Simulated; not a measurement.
# ZrO2 (P2_1/c): O_i (6-fold void), q = +1, part 2 of 2

Wanted: the geometry of O_i (6-fold void) at charge +1 in ZrO2 (P2_1/c), and the states that it brings. We take a cell of 96 host atoms with 1 O put in.

Plane-wave PAW DFT, r2SCAN; relaxation and single points of a defect supercell at fixed charge in a uniform background.

So far: Set-up; Geometry, r2SCAN.

### 2. Geometry, r2SCAN (continued)

Level of this step: plane-wave PAW DFT, r2SCAN; relaxation of all atoms of a defect supercell at fixed charge in a uniform background; PAW set soft_1.

Relaxation path:

```
step  energy less that of the first step (eV)  largest force component (eV/Å)
   1                                   0.0000                          2.8915
   2                                  -2.2329                          1.8009
   3                                  -3.2525                          1.7145
   4                                  -3.8630                          1.1126
   5                                  -4.1662                          0.7271
   6                                  -4.3438                          1.1611
   7                                  -4.7781                          0.9365
   8                                  -4.0770                          9.5691
   9                                  -4.9577                          0.2954
  10                                  -4.9860                          0.2250
  11                                  -4.9992                          0.0674
  12                                  -4.9987                          0.1230
  13                                  -5.0010                          0.0215
  14                                  -5.0013                          0.0135
```

Relaxation steps 8, 12 were tried and not accepted.

The atoms that moved most (Å, from the sites as typed, ahead of the random displacement, the mean shift of all atoms taken out):

```
atom      dx      dy      dz  length
 O97   0.709   0.239  -0.122   0.758
 O36   0.122  -0.210  -0.160   0.291
 O53  -0.075   0.174   0.133   0.231
 Zr2  -0.185   0.094  -0.015   0.208
Zr52   0.108  -0.134  -0.072   0.186
 O54  -0.148  -0.068  -0.005   0.163
Zr51   0.030   0.077   0.088   0.121
 O12   0.005  -0.104  -0.036   0.111
```

The largest force component ends at 0.0135 eV/Å, within the tolerance of 0.02 eV/Å. The energy fell by 5.00 eV, counted from the randomly displaced start.

Neighbours of O97 at the end:

```
atom  distance (Å)
 O54         1.386
Zr52         2.179
 O36         2.252
 O53         2.321
 O35         2.496
Zr25         2.560
  O9         2.664
Zr51         2.797
 O57         2.800
```

Among the atoms that came to bonding distance: O54–O97 1.39 Å (from 2.03).

### 3. Levels and charges at this geometry

Defect states can disperse in a cell of this size, so the energy is taken again at a 2×2×2 shifted mesh, on the relaxed structure. This run also reports how far each state near the gap is spread, and the spin density at the nuclei.

The sampling is now a 2×2×2 shifted mesh.

qp1_M1.point/input.yaml

```yaml
crystal:
  checkpoint: "../qp1_M1.relax.run"
  host: checkpoint
total_charge: 1
basis:
  ecutwfc: 500
  xc_grid: 2
hamiltonian:
  xc: r2scan
  pseudopotentials: { kind: paw, paw: { folder: soft_1 } }
kpoints:
  mp_grid: { grid: [2, 2, 2], shift: [0.5, 0.5, 0.5] }
magnetization:
  spin_polarized: true
  initial_magnetization: 1
  spin_locking: { lock_magnetization: hard }
scf:
  occupations: { method: fermi_dirac, width: 0.01 }
  max_iter: 80
output:
  forces: true
  eigenvalues: true
  charged_corrections:
    epsilon: [[5.41, 0.0, 0.17], [0.0, 5.46, 0.0], [0.17, 0.0, 5.06]]
    static_epsilon: [[24.57, 0.0, 1.56], [0.0, 22.75, 0.0], [1.56, 0.0, 17.9]]
    defect_position: [0.435378, 0.017799, 0.233722]
  eigenstates: { localisation: true }
  populations: true
  efg: {}
checkpoint:
  read: "../qp1_M1.relax.run"
  write: "../qp1_M1.point.run"
  compress: false
  write_wavefunctions: false
  write_every: 100000
```

Command:

```sh
$ dft run input.yaml --threads 6 --pin off --max-ram 37683MiB --backend cuda --events-out ev --progress --plain --runs-dir out
```

Numbers of over 12 decimals in the logs are rounded to 6 here.

The log of the run:

```text
[...]
crystal.checkpoint: the structure is that of <dir>, a `relax` run, at its step 14: its result, under r2scan at a charge of 1 e; 97 atoms read, 0 with a starting moment; crystal.structure_sha256 for this input is
Zr: output.efg is read without spin–orbit coupling, which moves field gradients at and beside such atoms by some per cent and up to a factor of two; PAW files take it under magnetization.noncollinear and magnetization.spin_orbit
[...]
concurrent solve slots: 4 of 6 are kept, ahead of what memory takes: no pass of the eigensolver takes more rounds on 4
[...]
GPU FFT provider: cuFFT
GPU libraries: cuBLAS 13.8.2, cuFFT 12.4.0, cuSOLVER 12.3.4
Crystal: 97 atoms, lattice volume = 1132.759 Å³
Basis set: ecut = 500 eV, 28759 PW (Γ), exchange–correlation on 160×160×160 points (8 copies of the dense FFT grid, shifted against one another)
Bands: 484, of which v1, the nominal top of the filled ones, is band 387 counted from 1 (386 counted from 0)
Symmetry: 1 space group operations
[...]
k-points: 4 of 8 (time reversal used)
[...]
Stability of the state it starts from, as read at its close in the collinear treatment: not read, because the mixer in use, unlike msr1, does not test its closes by its own steps (another_mixer); its run was given moments
Starting moments: Σ|m| = 1 μB on 97 of 97 sites; this step starts from the density that it was given
[...]
GPU buffer pool allocated for 512000 grid points (all kernels)
[...]
SCF iter   6: F=-171399.355197 eV  HF=-171399.355197 eV  |F-HF|=1.18e-8  |Δ(HF+E_count)|=   6.20e-8  Δρ=1.36e-6 (↑1.28e-6 ↓1.36e-6)  dr2=5.87e-8  dr2_τ=1.06e-9  dr2_m=4.12e-10  M=1.000 μB ∫|m|=1.193 μB  ethr=1.29e-11  ⟨swp⟩=4.2  Hψ=10962  notcnv=0
SCF 1 converged in 6 iterations: F = -171399.355197 eV  dr2 = 5.87e-8
[...]
this state was not tested for a lower state beside it, because the mixer in use, unlike msr1, does not test its closes by its own steps (another_mixer; see scf.mixing.algorithm and scf.lower_state_search)
SCF converged after 6 iterations
Magnetization: 1.0000 μB (387.0000 up, 386.0000 down)
Absolute magnetization: 1.1940 μB (∫|ρ↑−ρ↓|, with the PAW one-centre terms)
[...]
Per-site moments (μB) at R_I (Å): [(0.000392261, 0.850391), (-0.00102895, 0.842599), (-8.478771147159393e-5, 0.839598), [... 94 left out ...]
Free energy (F): -171399.355197 eV
[...]
Internal energy: -171399.355197 eV  (E = F + TS)
E sigma→0 (E₀):  -171399.355197 eV
Fermi energy:    10.720272 (↑ 12.223553, ↓ 10.692686) eV
[...]
--- Forces (eV/Å), atoms counted from 1 ---
  atom   1  Zr     0.00491527     0.00263837    -0.00071019
  atom   2  Zr    -0.01219041    -0.00518628     0.00387410
  [... 6 atoms left out ...]
  atom   9  O      0.00181090     0.00441801    -0.00642632
  [... 15 atoms left out ...]
  atom  25  Zr     0.00582832    -0.01021419    -0.01012467
  atom  26  Zr     0.00314619     0.00089935     0.00316465
  [... 5 atoms left out ...]
  atom  32  O     -0.00198846    -0.00151720     0.00751640
  [... 2 atoms left out ...]
  atom  35  O     -0.01134400     0.00432990     0.00369129
  atom  36  O      0.00357360    -0.00301085     0.00492455
  [... 15 atoms left out ...]
  atom  52  Zr    -0.00380955    -0.00485093     0.00471113
  atom  53  O     -0.00022718     0.00552652     0.00361148
  atom  54  O      0.02041728    -0.00180881    -0.00694892
  [... 42 atoms left out ...]
  atom  97  O     -0.01128793     0.00499087     0.00232475
  max |Σ_I F_I| component: 2.99e-3 eV/Å
--- PAW observables at the nuclei: V_zz in 10²¹ V/m², potentials from the cell's mean, atoms counted from 1 ---
  [... 16 lines on atoms farther from the defect left out ...]
  atom   9  O  V_zz =    +1.471102   η = 0.1931   by run symmetry: allowed
            electrostatic potential = -627.486967 V   contact ρ = 2155.111649 e/Å³   contact ρ_s (e/Å³): all electrons -0.008357, valence -0.008836
  [... 30 lines on atoms farther from the defect left out ...]
  atom  25  Zr V_zz =    +6.703331   η = 0.1837   by run symmetry: allowed
[...]
atom  26  Zr V_zz =    +2.754887   η = 0.5659   by run symmetry: allowed
[...]
atom  32  O  V_zz =    +1.406242   η = 0.6314   by run symmetry: allowed
[...]
atom  35  O  V_zz =    +1.251685   η = 0.4131   by run symmetry: allowed
[...]
atom  36  O  V_zz =    +3.669842   η = 0.4308   by run symmetry: allowed
[...]
atom  52  Zr V_zz =    -7.296382   η = 0.8936   by run symmetry: allowed
[...]
atom  53  O  V_zz =    -1.870976   η = 0.6933   by run symmetry: allowed
[...]
atom  54  O  V_zz =   +24.967601   η = 0.2250   by run symmetry: allowed
[...]
atom  97  O  V_zz =   +24.177857   η = 0.7762   by run symmetry: allowed
[...]
F Makov-Payne    = n/a  (the rows are of the electrons' constant alone; dft place-levels tells what screens the charge)
[...]
--- Band table (eV; the first three rows and the last of 8) ---
[...]
[... further k-points left out ...]
--- Löwdin populations: 97 sites ---
  site symbol       q [e]    m [muB]
     0     Zr     10.4334     0.0004
     1     Zr     10.4719    -0.0031
  [... 6 atoms left out ...]
     8      O      6.7426    -0.0001
  [... 15 atoms left out ...]
    24     Zr     10.4384    -0.0088
    25     Zr     10.4307    -0.0058
  [... 5 atoms left out ...]
    31      O      6.7474    -0.0002
  [... 2 atoms left out ...]
    34      O      6.6971     0.0019
    35      O      6.6429     0.2177
  [... 15 atoms left out ...]
    51     Zr     10.4733    -0.0250
    52      O      6.6651     0.1263
    53      O      6.3044     0.1460
  [... 42 atoms left out ...]
    96      O      6.1556     0.5028
  spilling = 0.004116 (of n_electrons = 773.000000)
```

It took 30 s on 1 × NVIDIA H100 80GB HBM3 with 6 threads of AMD EPYC 7R13 (Zen 3), shared host; peak memory 4 GiB.

The column dr2 measures how far the density is from self-consistency, as an energy; F and HF (Harris–Foulkes) agree once it is small.

Under r2SCAN at a 2×2×2 shifted mesh the largest force component on this structure is 0.02 eV/Å.

From eigenstates.tsv, first k-point; energies on the run's zero. The participation number counts the atoms that a state is spread over, of 97; bands count from 0.

```
spin  band  energy (eV)  occupation  participation  largest share on  share
down   380        9.677        1.00           56.0               O96   0.04
down   381        9.722        1.00           39.4               O47   0.06
down   382        9.762        1.00           55.6               O71   0.03
down   383        9.804        1.00           42.5               O23   0.04
down   384        9.993        1.00           33.2               O11   0.06
down   385       10.012        1.00           34.6               O96   0.05
down   386       11.372        0.00            4.0               O97   0.43
down   387       14.409        0.00           53.7               Zr2   0.06
down   388       14.494        0.00           55.7               Zr2   0.05
down   389       14.550        0.00           53.9              Zr52   0.05
down   390       14.687        0.00           49.8              Zr51   0.05
  up   381        9.689        1.00           41.7               O48   0.05
  up   382        9.751        1.00           57.1               O23   0.05
  up   383        9.777        1.00           37.5               O83   0.05
  up   384        9.893        1.00           21.1               O11   0.10
  up   385       10.005        1.00           19.9               O96   0.07
  up   386       10.077        1.00           15.0               O36   0.13
  up   387       14.401        0.00           50.2               Zr2   0.07
  up   388       14.488        0.00           55.1               Zr2   0.05
  up   389       14.547        0.00           53.2              Zr52   0.05
  up   390       14.675        0.00           48.4              Zr51   0.05
  up   391       14.738        0.00           51.9              Zr75   0.04
```

Under r2SCAN at the first k-point of a 2×2×2 shifted mesh, the highest filled state is spin up, spread over 15 of 97 atoms, and the lowest empty one, 1.29 eV above it, is spin down, spread over 4 of 97 atoms.

Löwdin populations of the atoms near the centre, and their excess over far atoms of the same element, which can also hold differences between inequivalent host sites (the log counts sites from 0):

```
atom  distance from the centre (Å)  electrons  excess
 O97                          0.76      6.156  -0.563
 O54                          1.90      6.304  -0.414
Zr25                          1.99     10.438   0.001
  O9                          2.12      6.743   0.024
 O35                          2.17      6.697  -0.021
 O36                          2.31      6.643  -0.076
 O53                          2.36      6.665  -0.053
 O32                          2.59      6.747   0.029
```

The largest moments in the atoms' spheres: O97 0.36, O36 0.20, O53 0.12, O54 0.10, O47 0.02, O65 0.01 μB.

Contact couplings A = (2/3) μ0 ge μB gN μN ρs / (2S h), for each element's most abundant magnetic isotope:

```
atom  isotope  distance from the centre (Å)  contact spin density (e/Å³)  A (MHz)
 O97      17O                          0.76                        0.607    -54.5
 O36      17O                          2.31                        0.355    -31.8
 O53      17O                          2.36                        0.256    -23.0
 O54      17O                          1.90                        0.234    -21.0
Zr52     91Zr                          2.81                       -0.162     10.0
Zr51     91Zr                          3.27                       0.0954     -5.9
Zr26     91Zr                          2.84                      -0.0640      4.0
 O47      17O                          4.84                       0.0416     -3.7
Zr25     91Zr                          1.99                      -0.0568      3.5
Zr37     91Zr                          3.62                      -0.0528      3.3
```

From the caveats of place-levels on the r2SCAN run of this state at a 2×2×2 shifted mesh, each cut to its opening words:

- charge +1 (1 μB): its displacements don't fall off away from the defect: farther atoms stand 0.026 Å off the host's places
- charge +1 (1 μB): flagged: stability check not made

### 4. Outcome

```
charge                                                                 : +1
total moment                                                           : 1.00 μB, locked in the input
energy gained in the first finished relaxation of this state as set up : 5.00 eV, from the start as set up
largest displacement from the places given at the start                : 0.76 Å
neighbours of O97                                                      : O 1.39, Zr 2.18, O 2.25, O 2.32, O 2.50, Zr 2.56 Å
correction by place-levels, image charge and alignment (r2SCAN)        : 0.17 eV
highest filled state at the first k-point                              : spin up, spread over 15 of 97 atoms
lowest empty state at the first k-point                                : 1.29 eV above it, spin down, spread over 4 of 97 atoms
largest moment in an atom's sphere                                     : 0.36 μB on O97
largest contact hyperfine coupling                                     : -55 MHz (17O, O97)
```

At charge +1 the cell relaxes by 5.00 eV from its start (a figure that depends in part on that start) in its first finished relaxation; after the last one (r2SCAN) atoms stand up to 0.76 Å from the places given at the start; at the first k-point the highest filled state is spread over 15 of 97 atoms and the lowest empty one lies 1.29 eV above it. place-levels (r2SCAN) holds charge +1 at 1 μB, and puts (+1/0) at 0.36 eV above the valence top, with a gap of 4.16 eV. The energy fell by 5.001 eV from the randomly displaced start; against the sites as typed, O97 ends farthest off, by 0.76 Å, once the mean shift is taken out. O97 ends 0.76 Å from where it was put, so the defect's name tells the start alone. Against a neutral run at the same places, place-levels reads the difference in charge as narrow (1.17 Å where it is widest against the cell, wide from 1.82 Å); the carrier so read can be that of either run. Keep in mind: r2SCAN makes the gap too small and tends to spread out bound carriers.

[Logs are printed without paths, hosts, clocks, repeated set-up lines and the standing remarks that a program may print on its own settings, such as how far it seeks lower states.]

[Hosts, paths, dates, database ids (printed as entryN), source tags and the programs' standing remarks are cut or masked in the printed files.]

[A defect's name tells the site on which it was built; relaxed atoms can leave that site.]

[For some hosts the program warned that the k-mesh of the response run may be too coarse for force constants and the static dielectric constant; such warnings are not shown here.]
